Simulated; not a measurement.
## TiAl2O5 (Cmcm): the host for defect calculations

Aim: the runs on the perfect crystal TiAl2O5 (Cmcm) that a defect calculation needs first.

Calculated with an electronic-structure code; plane-wave PAW DFT, LDA; single point of the host's primitive cell on a dense mesh, in the first sound run; inputs show where later runs differ.

## 1. Set-up

It takes space group Cmcm (No. 63, orthorhombic). The conventional cell has a = 3.574 Å, b = 9.270 Å, c = 9.542 Å, α = 90.00°, β = 90.00°, γ = 90.00°. Ti has 6 O at 1.82 to 2.11 Å nearest. Nearest to Al lie 6 O at 1.82 to 2.04 Å. O has 3 Al at 1.84 to 1.98 Å and 1 Ti at 2.11 Å nearest. Nearest to O lie 2 Al at 1.82 to 1.88 Å and 1 Ti at 1.82 Å. O has 2 Ti at 1.93 Å and 2 Al at 2.04 Å nearest. Farther neighbours and most contacts between anions are not listed.

## 2. Primitive cell on a dense mesh

A dense mesh gives the host's converged energy, against which the supercell's sampling is tested.

Contents of dense/input.yaml:

```yaml
crystal:
  lattice:
    - [1.7869535181, -4.6350072688, 0.0]
    - [1.7869535181, 4.6350072688, 0.0]
    - [0.0, 0.0, 9.5420263533]
  atoms:
    - { symbol: Ti, position: [0.3136406477, 0.6863593523, 0.25] }
    - { symbol: Ti, position: [0.6863593523, 0.3136406477, 0.75] }
    - { symbol: Al, position: [0.3595497833, 0.6404502167, 0.9435507099] }
    - { symbol: Al, position: [0.6404502167, 0.3595497833, 0.0564492901] }
    - { symbol: Al, position: [0.3595497833, 0.6404502167, 0.5564492901] }
    - { symbol: Al, position: [0.6404502167, 0.3595497833, 0.4435507099] }
    - { symbol: O, position: [0.1873630507, 0.8126369493, 0.0664479442] }
    - { symbol: O, position: [0.8126369493, 0.1873630507, 0.9335520558] }
    - { symbol: O, position: [0.8126369493, 0.1873630507, 0.5664479442] }
    - { symbol: O, position: [0.1873630507, 0.8126369493, 0.4335520558] }
    - { symbol: O, position: [0.4550208185, 0.5449791815, 0.1176761701] }
    - { symbol: O, position: [0.5449791815, 0.4550208185, 0.8823238299] }
    - { symbol: O, position: [0.7342883149, 0.2657116851, 0.25] }
    - { symbol: O, position: [0.2657116851, 0.7342883149, 0.75] }
    - { symbol: O, position: [0.4550208185, 0.5449791815, 0.3823238299] }
    - { symbol: O, position: [0.5449791815, 0.4550208185, 0.6176761701] }
basis:
  ecutwfc: 420
  xc_grid: 2
hamiltonian:
  xc: lda
kpoints:
  mp_grid: { grid: [8, 8, 3] }
scf:
  occupations: { method: fermi_dirac, width: 0.01 }
  max_iter: 80
```

On the command line:

```console
$ dft run input.yaml --threads 4 --pin off --max-ram 7536MiB --backend cpu --events-out ev --progress --plain --runs-dir out
```

Numbers of over 12 decimals in the logs are rounded to 6 here.

The log of the run:

```text
Engine: dft, x86_64-unknown-linux-gnu
Pseudopotentials: kind: paw
Pseudopotential: Ti, paw, valence charge 12, recommended cutoff 420 eV (normal), Ti.paw
Pseudopotential: Al, paw, valence charge 3, recommended cutoff 420 eV (normal), Al.paw
Pseudopotential: O, paw, valence charge 6, recommended cutoff 420 eV (normal), O.paw
Functional definition: SPW92
  exchange = slater_x
  correlation = pw_c
Crystal: 16 atoms, lattice volume = 158.064 Å³
Basis set: ecut = 420 eV, 3057 PW (Γ), exchange–correlation on 72×72×128 points (8 copies of the dense FFT grid, shifted against one another)
Bands: 64, of which v1, the nominal top of the filled ones, is band 48 counted from 1 (47 counted from 0)
Symmetry: 8 space group operations
Space group: Cmcm (ITA 63), of the structure as read, at distance tolerance 5.4e-5 Å
k-points: 42 of 192
Non-local potential: Ti, projectors of the file, l = 0: 3, l = 1: 2, l = 2: 3, l = 3: 1
Non-local potential: Al, projectors of the file, l = 0: 2, l = 1: 2, l = 2: 1
Non-local potential: O, projectors of the file, l = 0: 2, l = 1: 2, l = 2: 1
PAW form: soft (Blöchl's): semilocal exchange-correlation on the pseudo side does not see the compensation charge
PAW frozen core: Ti, regenerated for the run's functional, and the local potential with it (the file was generated under x = pbe(κ = 0.804, μ = 0.219515), c = pbe(β = 0.066725))
PAW frozen core: Al, regenerated for the run's functional, and the local potential with it (the file was generated under x = pbe(κ = 0.804, μ = 0.219515), c = pbe(β = 0.066725))
PAW frozen core: O, regenerated for the run's functional, and the local potential with it (the file was generated under x = pbe(κ = 0.804, μ = 0.219515), c = pbe(β = 0.066725))
PAW one-centre angular grid: Ti, 590 points (default); XC on 64 Gauss nodes
PAW one-centre angular grid: Al, 110 points (default); XC on 64 Gauss nodes
PAW one-centre angular grid: O, 110 points (default); XC on 64 Gauss nodes
Initial density: superposition of atomic densities (neutral atoms: chi_scale 0, normalization atom), corrected by the library's trained network
Initial wavefunctions: pseudopotential atomic-orbital guess
Functional: x = slater, c = lda
SCF iter   1: F=—  HF=-12529.956168 eV  |F-HF|=—  |Δ(HF+E_count)|=         —  Δρ=1.86e-2  dr2=4.97e-1  ethr=1.77e-3  ⟨swp⟩=6.5  Hψ=11558  notcnv=0  defer=36
preconditioner: auto → Resta (q_TF=auto, 2.511 Å⁻¹)  ε∞=5.3  [insulator: Δε(μ)=2.769 eV  Ē_g=12.809 eV  σ=0.010 eV  W_gap=1.00  n_scr=40 (ndim 8)  ℏωp=26.4 eV  f_vac=0.051  D(μ)=0.00/eV (n_scr^D=0)  ε∞_Penn≈5.3]
SCF iter   2: F=—  HF=-12529.857231 eV  |F-HF|=—  |Δ(HF+E_count)|=   9.89e-2  Δρ=8.37e-3  dr2=1.00e-1  ethr=5.18e-4  ⟨swp⟩=2.0  Hψ=4491  notcnv=0  defer=456
SCF iter   3: F=—  HF=-12529.838839 eV  |F-HF|=—  |Δ(HF+E_count)|=   1.84e-2  Δρ=3.01e-3  dr2=1.04e-2  ethr=1.04e-4  ⟨swp⟩=2.5  Hψ=3628  notcnv=0  defer=78
automatic band count: iteration 3 solves 55 bands in place of 64: the levels show a gap, and the empty bands left out lie too high to hold charge; the band table lists the bands solved (type scf.n_extra_bands for more)
SCF iter   4: F=—  HF=-12529.836194 eV  |F-HF|=—  |Δ(HF+E_count)|=   2.65e-3  Δρ=1.05e-3  dr2=1.30e-3  ethr=1.08e-5  ⟨swp⟩=2.0  Hψ=3692  notcnv=0  defer=78
SCF iter   5: F=—  HF=-12529.835875 eV  |F-HF|=—  |Δ(HF+E_count)|=   3.19e-4  Δρ=3.54e-4  dr2=1.55e-4  ethr=1.35e-6  ⟨swp⟩=2.1  Hψ=3676  notcnv=0  defer=78
SCF iter   6: F=—  HF=-12529.836035 eV  |F-HF|=—  |Δ(HF+E_count)|=   1.60e-4  Δρ=9.20e-5  dr2=1.05e-5  ethr=1.62e-7  ⟨swp⟩=2.1  Hψ=3611  notcnv=0  defer=78
SCF iter   7: F=—  HF=-12529.836036 eV  |F-HF|=—  |Δ(HF+E_count)|=   1.21e-6  Δρ=3.71e-5  dr2=1.88e-6  ethr=1.10e-8  ⟨swp⟩=2.1  Hψ=3459  notcnv=0  defer=78
SCF iter   8: F=—  HF=-12529.836036 eV  |F-HF|=—  |Δ(HF+E_count)|=   2.80e-7  Δρ=1.22e-5  dr2=2.54e-7  ethr=1.95e-9  ⟨swp⟩=2.0  Hψ=3838  notcnv=0  defer=78
SCF iter   9: F=-12529.836036 eV  HF=-12529.836036 eV  |F-HF|=2.42e-8  |Δ(HF+E_count)|=   4.98e-9  Δρ=4.66e-6  dr2=4.39e-8  ethr=1.65e-10  ⟨swp⟩=2.7  Hψ=4561  notcnv=0
SCF 1 converged in 9 iterations: F = -12529.836036 eV  dr2 = 4.39e-8
  greatest PAW one-centre occupation: 0.999 electrons in one spin orbital (limit 2), on the Ti atom at site 1 (counted from 0), in its partial waves of l = 0
SCF converged after 9 iterations
Free energy (F): -12529.836036 eV
Harris-Foulkes:  -12529.836036 eV  (|F-HF|=2.42e-8)
Internal energy: -12529.836036 eV  (E = F + TS)
E sigma→0 (E₀):  -12529.836036 eV
Fermi energy:    8.455820 eV
--- Per-component energies (eV) ---
  E_band       = -452.054130
  E_kinetic    = 2425.909316
  E_local      = -6095.646311  (includes V_loc(G=0)·N_el)
  E_nonlocal   = 552.280098
  E_hartree    = 2351.589740
  E_xc         = -1089.951774
  E_vxc        = -1311.544482  (∫ρ·V_xc dr)
  E_paw        = -5243.403407  (= ΣΔE_a)
  E_vpaw       = -726.267418  (= ΣTr[D̂ρ^β])
  E_aug_tail   = 0.025561  (compensation charges beyond the density's cutoff)
  E_ewald      = -5432.483241
  E_core_change = 1.843982  (= ΣΔE_core)
  E_smearing   = -0.000000  (= −TS)
  E_closure    = -0.000000  (closes the sum)
  Σ components = -12529.836036   (vs F -12529.836036, Δ=0.00e0)
```

Elapsed: 2.6 s, on 4 threads of Intel Xeon 6975P-C (Granite Rapids), shared host; peak memory 0.9 GiB.

## 3. Self-consistent run

This step: plane-wave PAW DFT, LDA; single point of the defect-free supercell, a test of its k-points.

System of this step: TiAl2O5 (Cmcm). The cell holds 96 atoms: 12 Ti, 24 Al and 60 O. Cell: a = 10.722 Å, b = 9.935 Å, c = 9.542 Å, α = 90.0°, β = 90.0°, γ = 111.1°.

Contents of pristine.sampling/input.yaml:

```yaml
crystal:
  lattice:
    - [-10.7217211085, 0.0, 0.0]
    - [3.5739070362, -9.2700145377, 0.0]
    - [0.0, 0.0, 9.5420263533]
  atoms:
    - { symbol: Ti, position: [0.1045468826, 0.3136406477, 0.25] }
    - { symbol: Ti, position: [0.2287864508, 0.1863593523, 0.75] }
    - { symbol: Al, position: [0.1198499278, 0.3595497834, 0.9435507099] }
    - { symbol: Al, position: [0.2134834056, 0.1404502166, 0.0564492901] }
    - { symbol: Al, position: [0.1198499278, 0.3595497834, 0.5564492901] }
    - { symbol: Al, position: [0.2134834056, 0.1404502166, 0.4435507099] }
    - { symbol: O, position: [0.0624543502, 0.1873630506, 0.0664479442] }
    - { symbol: O, position: [0.2708789831, 0.3126369494, 0.9335520558] }
    - { symbol: O, position: [0.2708789831, 0.3126369494, 0.5664479442] }
    - { symbol: O, position: [0.0624543502, 0.1873630506, 0.4335520558] }
    - { symbol: O, position: [0.1516736062, 0.4550208186, 0.1176761701] }
    - { symbol: O, position: [0.1816597272, 0.0449791814, 0.8823238299] }
    - { symbol: O, position: [0.2447627716, 0.234288315, 0.25] }
    - { symbol: O, position: [0.0885705617, 0.265711685, 0.75] }
    - { symbol: O, position: [0.1516736062, 0.4550208186, 0.3823238299] }
    - { symbol: O, position: [0.1816597272, 0.0449791814, 0.6176761701] }
    - { symbol: Ti, position: [0.1045468826, 0.8136406477, 0.25] }
    - { symbol: Ti, position: [0.2287864508, 0.6863593523, 0.75] }
    - { symbol: Al, position: [0.1198499278, 0.8595497834, 0.9435507099] }
    - { symbol: Al, position: [0.2134834056, 0.6404502166, 0.0564492901] }
    - { symbol: Al, position: [0.1198499278, 0.8595497834, 0.5564492901] }
    - { symbol: Al, position: [0.2134834056, 0.6404502166, 0.4435507099] }
    - { symbol: O, position: [0.0624543502, 0.6873630506, 0.0664479442] }
    - { symbol: O, position: [0.2708789831, 0.8126369494, 0.9335520558] }
    - { symbol: O, position: [0.2708789831, 0.8126369494, 0.5664479442] }
    - { symbol: O, position: [0.0624543502, 0.6873630506, 0.4335520558] }
    - { symbol: O, position: [0.1516736062, 0.9550208186, 0.1176761701] }
    - { symbol: O, position: [0.1816597272, 0.5449791814, 0.8823238299] }
    - { symbol: O, position: [0.2447627716, 0.734288315, 0.25] }
    - { symbol: O, position: [0.0885705617, 0.765711685, 0.75] }
[... 60 atom lines left out ...]
    - { symbol: O, position: [0.8183402728, 0.9550208186, 0.1176761701] }
    - { symbol: O, position: [0.8483263938, 0.5449791814, 0.8823238299] }
    - { symbol: O, position: [0.9114294383, 0.734288315, 0.25] }
    - { symbol: O, position: [0.7552372284, 0.765711685, 0.75] }
    - { symbol: O, position: [0.8183402728, 0.9550208186, 0.3823238299] }
    - { symbol: O, position: [0.8483263938, 0.5449791814, 0.6176761701] }
basis:
  ecutwfc: 420
  xc_grid: 2
hamiltonian:
  xc: lda
kpoints:
  mp_grid: { grid: [1, 1, 1] }
scf:
  occupations: { method: fermi_dirac, width: 0.01 }
  max_iter: 80
```

The log of the run:

```text
[...]
Crystal: 96 atoms, lattice volume = 948.387 Å³
Basis set: ecut = 420 eV, 18519 PW (Γ), exchange–correlation on 144×144×128 points (8 copies of the dense FFT grid, shifted against one another)
Bands: 384, of which v1, the nominal top of the filled ones, is band 288 counted from 1 (287 counted from 0)
Symmetry: 24 space group operations
[...]
k-points: 1
[...]
SCF iter   1: F=—  HF=-75179.620786 eV  |F-HF|=—  |Δ(HF+E_count)|=         —  Δρ=1.84e-2  dr2=2.92e0  ethr=1.77e-3  ⟨swp⟩=6.0  Hψ=1613  notcnv=0  defer=14
[...]
SCF iter   9: F=-75178.908381 eV  HF=-75178.908381 eV  |F-HF|=1.81e-8  |Δ(HF+E_count)|=   3.90e-8  Δρ=3.02e-6  dr2=1.29e-7  ethr=1.65e-10  ⟨swp⟩=2.0  Hψ=625  notcnv=0
SCF 1 converged in 9 iterations: F = -75178.908381 eV  dr2 = 1.29e-7
[...]
SCF converged after 9 iterations
Free energy (F): -75178.908381 eV
[...]
Internal energy: -75178.908381 eV  (E = F + TS)
E sigma→0 (E₀):  -75178.908381 eV
Fermi energy:    8.456197 eV
[...]
```

The job ended after 3.6 s (4 threads; peak memory 1.4 GiB; 13 s of CPU time).

This step gave:

- energy over dense mesh: 0.001123 eV/atom

(Continued in part 2 of 3.)

[Logs are printed without paths, hosts, clocks, repeated set-up lines and the standing remarks that a program may print on its own settings, such as how far it seeks lower states.]

[Hosts, paths, dates, database ids (printed as entryN), source tags and the programs' standing remarks are cut or masked in the printed files.]

[Runs of the host that timed out are not shown.]

[For some hosts the program warned that the k-mesh of the response run may be too coarse for force constants and the static dielectric constant; such warnings are not always shown.]
